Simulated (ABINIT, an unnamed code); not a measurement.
# Sn (I4_1/amd): phonons and their coupling to the electrons, part 3 of 6

Wanted: the coupling constant λ of Sn (I4_1/amd) at ambient pressure.

ABINIT 10.8.3; DFT PBE, scalar-relativistic, plane waves, PseudoDojo norm-conserving pseudopotentials.

So far. Step 4 (Ground state): The cell stands at -1.3 GPa: the relaxation ran with a smoothed and higher cutoff, and the difference is a stress of the finite basis. Step 5 (Linear response at Γ): The acoustic modes at Γ come out as far as 1.6 cm⁻¹ from zero, where they should vanish, a small numerical error. The relaxed cell has a = 5.977, c = 3.190 Å (conventional setting).

## Step 7: Dispersion

anaddb transforms the dynamical matrices to force constants and back along the path; points of the mesh come back as solved, but for the sum rule and, in polar crystals, the LO-TO term at Γ; the rest is interpolation.

Contents of anaddb.abi:

```
ddb_filepath "all_DDB"
output_file "anaddb.abo"
outdata_prefix "anaddb"
ifcflag 1
ngqpt 2 2 2
nqshft 1
q1shft 0.0 0.0 0.0
asr 1
chneut 0
dipdip 0
dipquad 0
quadquad 0
enunit 0
eivec 0
nph1l 83
qph1l 
    0.0 0.0 0.0 1.0
    0.0 0.0 0.05 1.0
    0.0 0.0 0.1 1.0
    0.0 0.0 0.15 1.0
    0.0 0.0 0.2 1.0
    0.0 0.0 0.25 1.0
    0.0 0.0 0.3 1.0
    0.0 0.0 0.35 1.0
    0.0 0.0 0.4 1.0
    0.0 0.0 0.45 1.0
    0.0 0.0 0.5 1.0
    -0.05 0.05 0.5 1.0
    -0.1 0.1 0.5 1.0
    -0.15 0.15 0.5 1.0
    -0.2 0.2 0.5 1.0
    -0.25 0.25 0.5 1.0
    -0.3 0.3 0.5 1.0
    -0.35 0.35 0.5 1.0
    -0.4 0.4 0.5 1.0
    -0.45 0.45 0.5 1.0
    -0.5 0.5 0.5 1.0
    -0.45 0.45 0.45 1.0
    -0.4 0.4 0.4 1.0
    -0.35 0.35 0.35 1.0
    -0.3 0.3 0.3 1.0
    -0.25 0.25 0.25 1.0
    -0.2 0.2 0.2 1.0
    -0.15 0.15 0.15 1.0
    -0.1 0.1 0.1 1.0
    -0.05 0.05 0.05 1.0
    0.0 0.0 0.0 1.0
    0.0321226 0.0321226 -0.0321226 1.0
    0.0642452 0.0642452 -0.0642452 1.0
    0.0963678 0.0963678 -0.0963678 1.0
    0.12849039 0.12849039 -0.12849039 1.0
    0.16061299 0.16061299 -0.16061299 1.0
    0.19273559 0.19273559 -0.19273559 1.0
    0.22485819 0.22485819 -0.22485819 1.0
    0.25698079 0.25698079 -0.25698079 1.0
    0.28910339 0.28910339 -0.28910339 1.0
    0.32122599 0.32122599 -0.32122599 1.0
    -0.32122599 0.67877401 0.32122599 1.0
    -0.33910339 0.66089661 0.33910339 1.0
    -0.35698079 0.64301921 0.35698079 1.0
    -0.37485819 0.62514181 0.37485819 1.0
    -0.39273559 0.60726441 0.39273559 1.0
    -0.41061299 0.58938701 0.41061299 1.0
    -0.42849039 0.57150961 0.42849039 1.0
    -0.4463678 0.5536322 0.4463678 1.0
    -0.4642452 0.5357548 0.4642452 1.0
    -0.4821226 0.5178774 0.4821226 1.0
    -0.5 0.5 0.5 1.0
    0.0 0.0 0.5 1.0
    0.025 0.025 0.475 1.0
    0.05 0.05 0.45 1.0
    0.075 0.075 0.425 1.0
    0.1 0.1 0.4 1.0
    0.125 0.125 0.375 1.0
    0.15 0.15 0.35 1.0
    0.175 0.175 0.325 1.0
    0.2 0.2 0.3 1.0
    0.225 0.225 0.275 1.0
    0.25 0.25 0.25 1.0
    0.225 0.275 0.225 1.0
    0.2 0.3 0.2 1.0
    0.175 0.325 0.175 1.0
    0.15 0.35 0.15 1.0
    0.125 0.375 0.125 1.0
    0.1 0.4 0.1 1.0
    0.075 0.425 0.075 1.0
    0.05 0.45 0.05 1.0
    0.025 0.475 0.025 1.0
    0.0 0.5 0.0 1.0
    0.0 0.45 0.0 1.0
    0.0 0.4 0.0 1.0
    0.0 0.35 0.0 1.0
    0.0 0.3 0.0 1.0
    0.0 0.25 0.0 1.0
    0.0 0.2 0.0 1.0
    0.0 0.15 0.0 1.0
    0.0 0.1 0.0 1.0
    0.0 0.05 0.0 1.0
    0.0 0.0 0.0 1.0
```

Contents of mrgddb.in:

```
all_DDB
merged
4
dfpt_gammao_DDB
dfpt_qo_DS1_DDB
dfpt_qo_DS2_DDB
dfpt_qo_DS3_DDB
```

Launch:

```console
> mrgddb < mrgddb.in > mrgddb.log
> OMP_NUM_THREADS=1 anaddb anaddb.abi > anaddb.log
```

Numbers of over 12 decimals in the logs are rounded to 6 here.

anaddb.abo, the main output file:

```text
[banners, grids, parts of the stress and lines that vanish by symmetry left out]
-outvars_anaddb: echo values of input variables ----------------------

 Flags :
[...]
Phonon wavevector (reduced coordinates) :  0.00000  0.00000  0.00000
 Phonon energies in Hartree :
[...]
Phonon frequencies in cm-1    :
-  0.000000E+00  0.000000E+00  0.000000E+00  4.046142E+01  1.164183E+02
-  1.164183E+02
[...]
Phonon wavevector (reduced coordinates) :  0.00000  0.00000  0.05000
 Phonon energies in Hartree :
[...]
Phonon frequencies in cm-1    :
-  4.124070E+00  6.073814E+00  1.252466E+01  4.154980E+01  1.162568E+02
-  1.163754E+02
[...]
Phonon wavevector (reduced coordinates) :  0.00000  0.00000  0.10000
 Phonon energies in Hartree :
[...]
Phonon frequencies in cm-1    :
-  8.157666E+00  1.155929E+01  2.486414E+01  4.473407E+01  1.157630E+02
-  1.162244E+02
[...]
Phonon wavevector (reduced coordinates) :  0.00000  0.00000  0.15000
 Phonon energies in Hartree :
[...]
Phonon frequencies in cm-1    :
-  1.201233E+01  1.612677E+01  3.683885E+01  4.971029E+01  1.149096E+02
-  1.159013E+02
[...]
Phonon wavevector (reduced coordinates) :  0.00000  0.00000  0.20000
 Phonon energies in Hartree :
[...]
Phonon frequencies in cm-1    :
-  1.560367E+01  1.977049E+01  4.828024E+01  5.594219E+01  1.136541E+02
-  1.153073E+02
[...]
Phonon wavevector (reduced coordinates) :  0.00000  0.00000  0.25000
 Phonon energies in Hartree :
[...]
Phonon frequencies in cm-1    :
-  1.885333E+01  2.263736E+01  5.903594E+01  6.283697E+01  1.119439E+02
-  1.143189E+02
  Phonon wavevector (reduced coordinates) :  0.00000  0.00000  0.30000
 Phonon energies in Hartree :
[...]
Phonon frequencies in cm-1    :
-  2.169100E+01  2.485426E+01  6.897458E+01  6.991046E+01  1.097215E+02
-  1.128002E+02
  Phonon wavevector (reduced coordinates) :  0.00000  0.00000  0.35000
 Phonon energies in Hartree :
[...]
Phonon frequencies in cm-1    :
-  2.405624E+01  2.648201E+01  7.682306E+01  7.798998E+01  1.069307E+02
-  1.106141E+02
  Phonon wavevector (reduced coordinates) :  0.00000  0.00000  0.40000
 Phonon energies in Hartree :
[...]
Phonon frequencies in cm-1    :
-  2.590009E+01  2.753507E+01  8.335052E+01  8.600468E+01  1.035227E+02
-  1.076335E+02
  Phonon wavevector (reduced coordinates) :  0.00000  0.00000  0.45000
 Phonon energies in Hartree :
[...]
Phonon frequencies in cm-1    :
-  2.718634E+01  2.800789E+01  8.934967E+01  9.297267E+01  9.946254E+01
-  1.037502E+02
  Phonon wavevector (reduced coordinates) :  0.00000  0.00000  0.50000
 Phonon energies in Hartree :
[...]
Phonon frequencies in cm-1    :
-  2.789217E+01  2.789217E+01  9.473475E+01  9.473475E+01  9.888098E+01
-  9.888098E+01
  Phonon wavevector (reduced coordinates) : -0.05000  0.05000  0.50000
 Phonon energies in Hartree :
[...]
Phonon frequencies in cm-1    :
-  2.790206E+01  2.790206E+01  9.001468E+01  9.001468E+01  1.030452E+02
-  1.030452E+02
  Phonon wavevector (reduced coordinates) : -0.10000  0.10000  0.50000
 Phonon energies in Hartree :
[...]
Phonon frequencies in cm-1    :
-  2.792313E+01  2.792313E+01  8.322669E+01  8.322669E+01  1.081862E+02
-  1.081862E+02
  Phonon wavevector (reduced coordinates) : -0.15000  0.15000  0.50000
 Phonon energies in Hartree :
[...]
Phonon frequencies in cm-1    :
-  2.792798E+01  2.792798E+01  7.591864E+01  7.591864E+01  1.128213E+02
-  1.128213E+02
[...]
Phonon wavevector (reduced coordinates) : -0.33910  0.66090  0.33910
 Phonon energies in Hartree :
[...]
Phonon frequencies in cm-1    :
-  1.476133E+01  1.476133E+01  8.149964E+01  8.786635E+01  1.184417E+02
-  1.184417E+02
  Phonon wavevector (reduced coordinates) : -0.35698  0.64302  0.35698
 Phonon energies in Hartree :
[...]
Phonon frequencies in cm-1    :
-  1.555395E+01  1.555395E+01  7.625735E+01  8.296300E+01  1.200718E+02
-  1.200718E+02
  Phonon wavevector (reduced coordinates) : -0.37486  0.62514  0.37486
 Phonon energies in Hartree :
[...]
Phonon frequencies in cm-1    :
-  1.639704E+01  1.639704E+01  7.040404E+01  7.732681E+01  1.216735E+02
-  1.216735E+02
  Phonon wavevector (reduced coordinates) : -0.39274  0.60726  0.39274
 Phonon energies in Hartree :
[...]
Phonon frequencies in cm-1    :
-  1.725243E+01  1.725243E+01  6.411913E+01  7.110849E+01  1.231887E+02
-  1.231887E+02
  Phonon wavevector (reduced coordinates) : -0.41061  0.58939  0.41061
 Phonon energies in Hartree :
[...]
Phonon frequencies in cm-1    :
-  1.807522E+01  1.807522E+01  5.764382E+01  6.450210E+01  1.245646E+02
-  1.245646E+02
  Phonon wavevector (reduced coordinates) : -0.42849  0.57151  0.42849
 Phonon energies in Hartree :
[...]
Phonon frequencies in cm-1    :
-  1.881999E+01  1.881999E+01  5.131013E+01  5.776378E+01  1.257550E+02
-  1.257550E+02
[...]
Phonon wavevector (reduced coordinates) :  0.00000  0.05000  0.00000
 Phonon energies in Hartree :
[...]
Phonon frequencies in cm-1    :
-  4.898970E+00  7.408665E+00  1.582020E+01  4.318564E+01  1.159742E+02
-  1.164066E+02
[...]
Phonon wavevector (reduced coordinates) :  0.00000  0.00000  0.00000
 Phonon energies in Hartree :
[...]
Phonon frequencies in cm-1    :
-  0.000000E+00  0.000000E+00  0.000000E+00  4.046142E+01  1.164183E+02
-  1.164183E+02
[...]
degenerate with vibration mode #   6
  2.0  2.0  0.0  0.0 -2.0 -2.0 -0.0 -0.0 -0.0 -0.0 -0.0 -0.0  0.0  0.0 -0.0 -0.0
-
```

This step gave:

| Quantity | Value |
| --- | --- |
| lowest frequency on the path | 0 cm⁻¹ |

Anaddb. The phonon branches at the labelled points (cm⁻¹):

| point | branch 1 | branch 2 | branch 3 | branch 4 | branch 5 | branch 6 |
| --- | --- | --- | --- | --- | --- | --- |
| Γ | 0 | 0 | 0 | 40 | 116 | 116 |
| halfway | 19 | 23 | 59 | 63 | 112 | 114 |
| X | 28 | 28 | 95 | 95 | 99 | 99 |
| halfway | 28 | 28 | 61 | 61 | 120 | 120 |
| M | 20 | 20 | 38 | 38 | 128 | 128 |
| halfway | 23 | 33 | 37 | 89 | 96 | 126 |
| Γ | 0 | 0 | 0 | 40 | 116 | 116 |
| halfway | 7 | 7 | 81 | 84 | 112 | 112 |
| Z | 14 | 14 | 86 | 92 | 117 | 117 |
| jump to Z0 | 14 | 14 | 86 | 92 | 117 | 117 |
| halfway | 18 | 18 | 58 | 64 | 125 | 125 |
| M | 20 | 20 | 38 | 38 | 128 | 128 |
| jump to X | 28 | 28 | 95 | 95 | 99 | 99 |
| halfway | 57 | 57 | 92 | 92 | 104 | 104 |
| P | 66 | 66 | 88 | 88 | 114 | 114 |
| halfway | 48 | 70 | 76 | 102 | 107 | 118 |
| N | 32 | 68 | 71 | 103 | 111 | 116 |
| halfway | 22 | 39 | 67 | 79 | 108 | 116 |
| Γ | 0 | 0 | 0 | 40 | 116 | 116 |

The phonon branches as a text plot (rows in cm⁻¹; labels by their first letter):

```
    125 |         ********               ****
    120 |        *        **           **             *
    115 |****   *      *   ******   ***            *** **********
    109 |   **                   ***             **  * ***  **
    104 |    ***          *                     *     ******
     99 |     *          *         ***       ***     *
     93 |     *         *          ****      ****   *     *
     88 |    ***        *         *   **         ***       *
     83 |    *           *       *     *            **
     77 |       *                       *                 * *
     72 |   *                   *       *             **** *
     67 |   *          *  *     *        *        ********  **
     61 |        *             *                 *  *         *
     56 |  *                   *         *      *    *       *
     51 | **      *   *    *  *           *    *          *    *
     45 |                   **            **  *       *    *  * *
     40 |*         *****      *            **               *
     35 | *             ***                            *
     29 |    ******    * * *                 *          ***  * *
     24 |   **     * **** *                                ** *
     19 | **        *    *****          *****                *
     13 |***               *       *****                      ***
      8 |*                  *    **                            **
      3 |*                   ****                               *
         Γ    X     M       Γ        Z|Z   M|X      P   N       Γ
```

All branches are real along the path.

## Step 8: Sums over the zone

Sums over the zone need many more wavevectors than were solved, so the interpolation is sampled on a dense mesh.

Contents of anaddb.abi:

```
ddb_filepath "all_DDB"
output_file "anaddb.abo"
outdata_prefix "anaddb"
ifcflag 1
ngqpt 2 2 2
nqshft 1
q1shft 0.0 0.0 0.0
asr 1
chneut 0
dipdip 0
dipquad 0
quadquad 0
prtdos 2
ng2qpt 16 16 11
dosdeltae 4.5563e-06
ntemper 11
temperinc 100.0
tempermin 0.0
```

Launch:

```console
> OMP_NUM_THREADS=1 anaddb anaddb.abi > anaddb.log
```

anaddb.abo, the main output file:

```text
-outvars_anaddb: echo values of input variables ----------------------

 Flags :
     ifcflag         1
 Miscellaneous information :
         asr         1
      chneut         0
 Interatomic Force Constants Inputs :
      dipdip         0
     dipquad         0
    quadquad         0
      ifcana         0
      ifcout         0
 Description of grid 1 :
        brav         1
       ngqpt         2         2         2
      nqshft         1
      q1shft
                     0.00000000E+00  0.00000000E+00  0.00000000E+00
 Phonon DOS information :
   dosdeltae  4.55630000E-06
    dossmear  4.55633525E-06
 Description of grid 2 (Fourier interp. or BZ sampling):
      ng2qpt        16        16        11
      ngrids         4
      q2shft         0.00000000E+00  0.00000000E+00  0.00000000E+00

================================================================================

 read the DDB information and perform some checks

  ==== Info on the Cryst% object ====
 Real(R)+Recip(G) space primitive vectors, cartesian coordinates (Bohr,Bohr^-1):
 R(1)= -5.6475407  5.6475407  3.0144536  G(1)=  0.0000000  0.0885341  0.1658675
 R(2)=  5.6475407 -5.6475407  3.0144536  G(2)=  0.0885341  0.0000000  0.1658675
 R(3)=  5.6475407  5.6475407 -3.0144536  G(3)=  0.0885341  0.0885341  0.0000000
 Unit cell volume ucvol=  3.8458056E+02 bohr^3
 Angles (23,13,12)=  9.71628357E+01  9.71628357E+01  1.38644168E+02 degrees
 Time-reversal symmetry is present
 Reduced atomic positions [iatom, xred, symbol]:
    1)    0.7500000  0.2500000  0.5000000  Sn
    2)    0.0000000  0.0000000  0.0000000  Sn

 DDB file with 4 blocks has been read.

================================================================================

 Calculation of the interatomic forces

       Homogeneous q point set in the B.Z.
 Grid q points  :        8
  1)   0.00000000E+00  0.00000000E+00  0.00000000E+00
  2)   5.00000000E-01  0.00000000E+00  0.00000000E+00
  3)   0.00000000E+00  5.00000000E-01  0.00000000E+00
  4)   5.00000000E-01  5.00000000E-01  0.00000000E+00
  5)   0.00000000E+00  0.00000000E+00  5.00000000E-01
  6)   5.00000000E-01  0.00000000E+00  5.00000000E-01
  7)   0.00000000E+00  5.00000000E-01  5.00000000E-01
  8)   5.00000000E-01  5.00000000E-01  5.00000000E-01

 The interatomic forces have been obtained

================================================================================

 Calculation of phonon density of states

 Average speed of sound partial sums:     0.8044603124E-03 (at units)
-                                   =           1.7599 [km/s]

 Debye frequency from partial sums:     0.4311805606E-03 (Ha)
-                                 =     0.2837031801E+01 (THz)
-Debye temperature from partial sums:     0.1361560522E+03 (K)

 Average speed of sound:     0.6362578364E-03 (at units)
-                      =           1.3919 [km/s]

 Debye frequency from DOS:     0.3410261592E-03 (Ha)
-                        =     0.2243844336E+01 (THz)
-Debye temperature from DOS:     0.1076875439E+03 (K)

-
```

This step gave:

```yaml
share_of_modes_beyond_3i_cm_minus1_on_the_dense_interpolated_mesh: 0
zero_point_energy_per_atom: 14.17 meV
heat_capacity_at_300_k: 24.62 J/(mol atoms K)
vibrational_entropy_at_300_k: 53.28 J/(mol atoms K)
```

Tetrahedra. Phonon density of states against wavenumber; read off at these points:

wavenumber (cm⁻¹), phonon density of states (1/cm⁻¹/cell) and a bar:
```
      0.0      0.000 
      5.0      0.000 
     10.0      0.004 #
     15.0      0.010 ##
     20.0      0.022 ####
     25.0      0.045 ########
     30.0      0.072 ##############
     32.0      0.084 ################
     35.0      0.056 ###########
     40.0      0.048 #########
     45.0      0.047 #########
     50.0      0.045 #########
     55.0      0.045 ########
     60.0      0.045 #########
     65.0      0.046 #########
     70.0      0.029 ######
     75.0      0.044 ########
     80.0      0.056 ###########
     82.0      0.060 ###########
     85.0      0.050 #########
     90.0      0.045 ########
     95.0      0.041 ########
    100.0      0.070 #############
    105.0      0.053 ##########
    110.0      0.090 #################
    115.0      0.109 #####################
    117.0      0.158 ##############################
    120.0      0.057 ###########
    125.0      0.031 ######
    130.0      0.000
```

Harmonic thermodynamic functions per atom, summed over the density of states scaled to three modes an atom; melting is ignored. Thermodynamic functions:

| T (K) | F_vib (meV/atom) | S (J/mol-atom/K) | C_V (J/mol-atom/K) |
| --- | --- | --- | --- |
| 0 | 14.17 | 0 | 0 |
| 50 | 11.44 | 13.33 | 16.73 |
| 100 | 0.71 | 27.12 | 22.27 |
| 200 | -36.67 | 43.37 | 24.22 |
| 300 | -87.08 | 53.28 | 24.62 |
| 400 | -146.2 | 60.38 | 24.76 |
| 500 | -211.7 | 65.92 | 24.83 |
| 600 | -282.4 | 70.44 | 24.86 |
| 700 | -357.5 | 74.28 | 24.88 |
| 800 | -436.2 | 77.6 | 24.9 |
| 900 | -518.2 | 80.54 | 24.91 |
| 1000 | -603.1 | 83.16 | 24.91 |

At 300 K the heat capacity has reached 99 % of the Dulong-Petit value.

## Step 9: Levels on a dense mesh

The coupling is a sum over pairs of states at the Fermi level and needs a much denser mesh than the density does.

Contents of nscf.abi:

```
# bands on a dense mesh
iscf -2
getden_filepath "gso_DEN"
tolwfr 1.0d-16
nbdbuf 2
prtwf 1

# basis, mesh and filling
ecut 32.0
ngkpt 20 20 20
nshiftk 1
shiftk 0.0 0.0 0.0
istwfk *1
occopt 7
tsmear 0.01
nband 21
nstep 100
diemac 1000000.0
prtebands 0
prtgsr 0

# cell and atoms
acell 3*1.0 Angstrom
rprim 
    -2.988549811 2.988549811 1.595180133
    2.988549811 -2.988549811 1.595180133
    2.988549811 2.988549811 -1.595180133
ntypat 1
znucl 50
natom 2
typat 1 1
xred 
    0.75 0.25 0.5
    0.0 0.0 0.0
pp_dirpath "./pseudo"
pseudos "Sn.upf"
```

Launch:

```console
> OMP_NUM_THREADS=1 mpirun -n 16 abinit nscf.abi > nscf.log
```

nscf.abo, the main output file:

```text
[banners, grids, parts of the stress and lines that vanish by symmetry left out]
- input  file    -> nscf.abi
- output file    -> nscf.abo
- root for input  files -> nscfi
[...]
Symmetries : space group I4_1/a m d (#141); Bravais tI (body-center tetrag.)
[...]
mpw =        3370          nfft =       91125          nkpt =         641
[...]
== DATASET  1 ==================================================================
[...]
cutoff_energies: {ecut:  32.0, pawecutdg:  -1.0, }
[...]
-outvars: echo values of variables after computation
            acell      1.8897261259E+00  1.8897261259E+00  1.8897261259E+00 Bohr
================================================================================
```

(Continued in part 4 of 6.)

[Host names and launcher messages were left out of these logs when they were recorded.]

[Logs are printed without paths, hosts, clocks, repeated set-up lines and the standing remarks that a program may print on its own settings, such as how far it seeks lower states.]

[Hosts, paths, dates, database ids (printed as entryN), source tags and the programs' standing remarks are cut or masked in the printed files.]
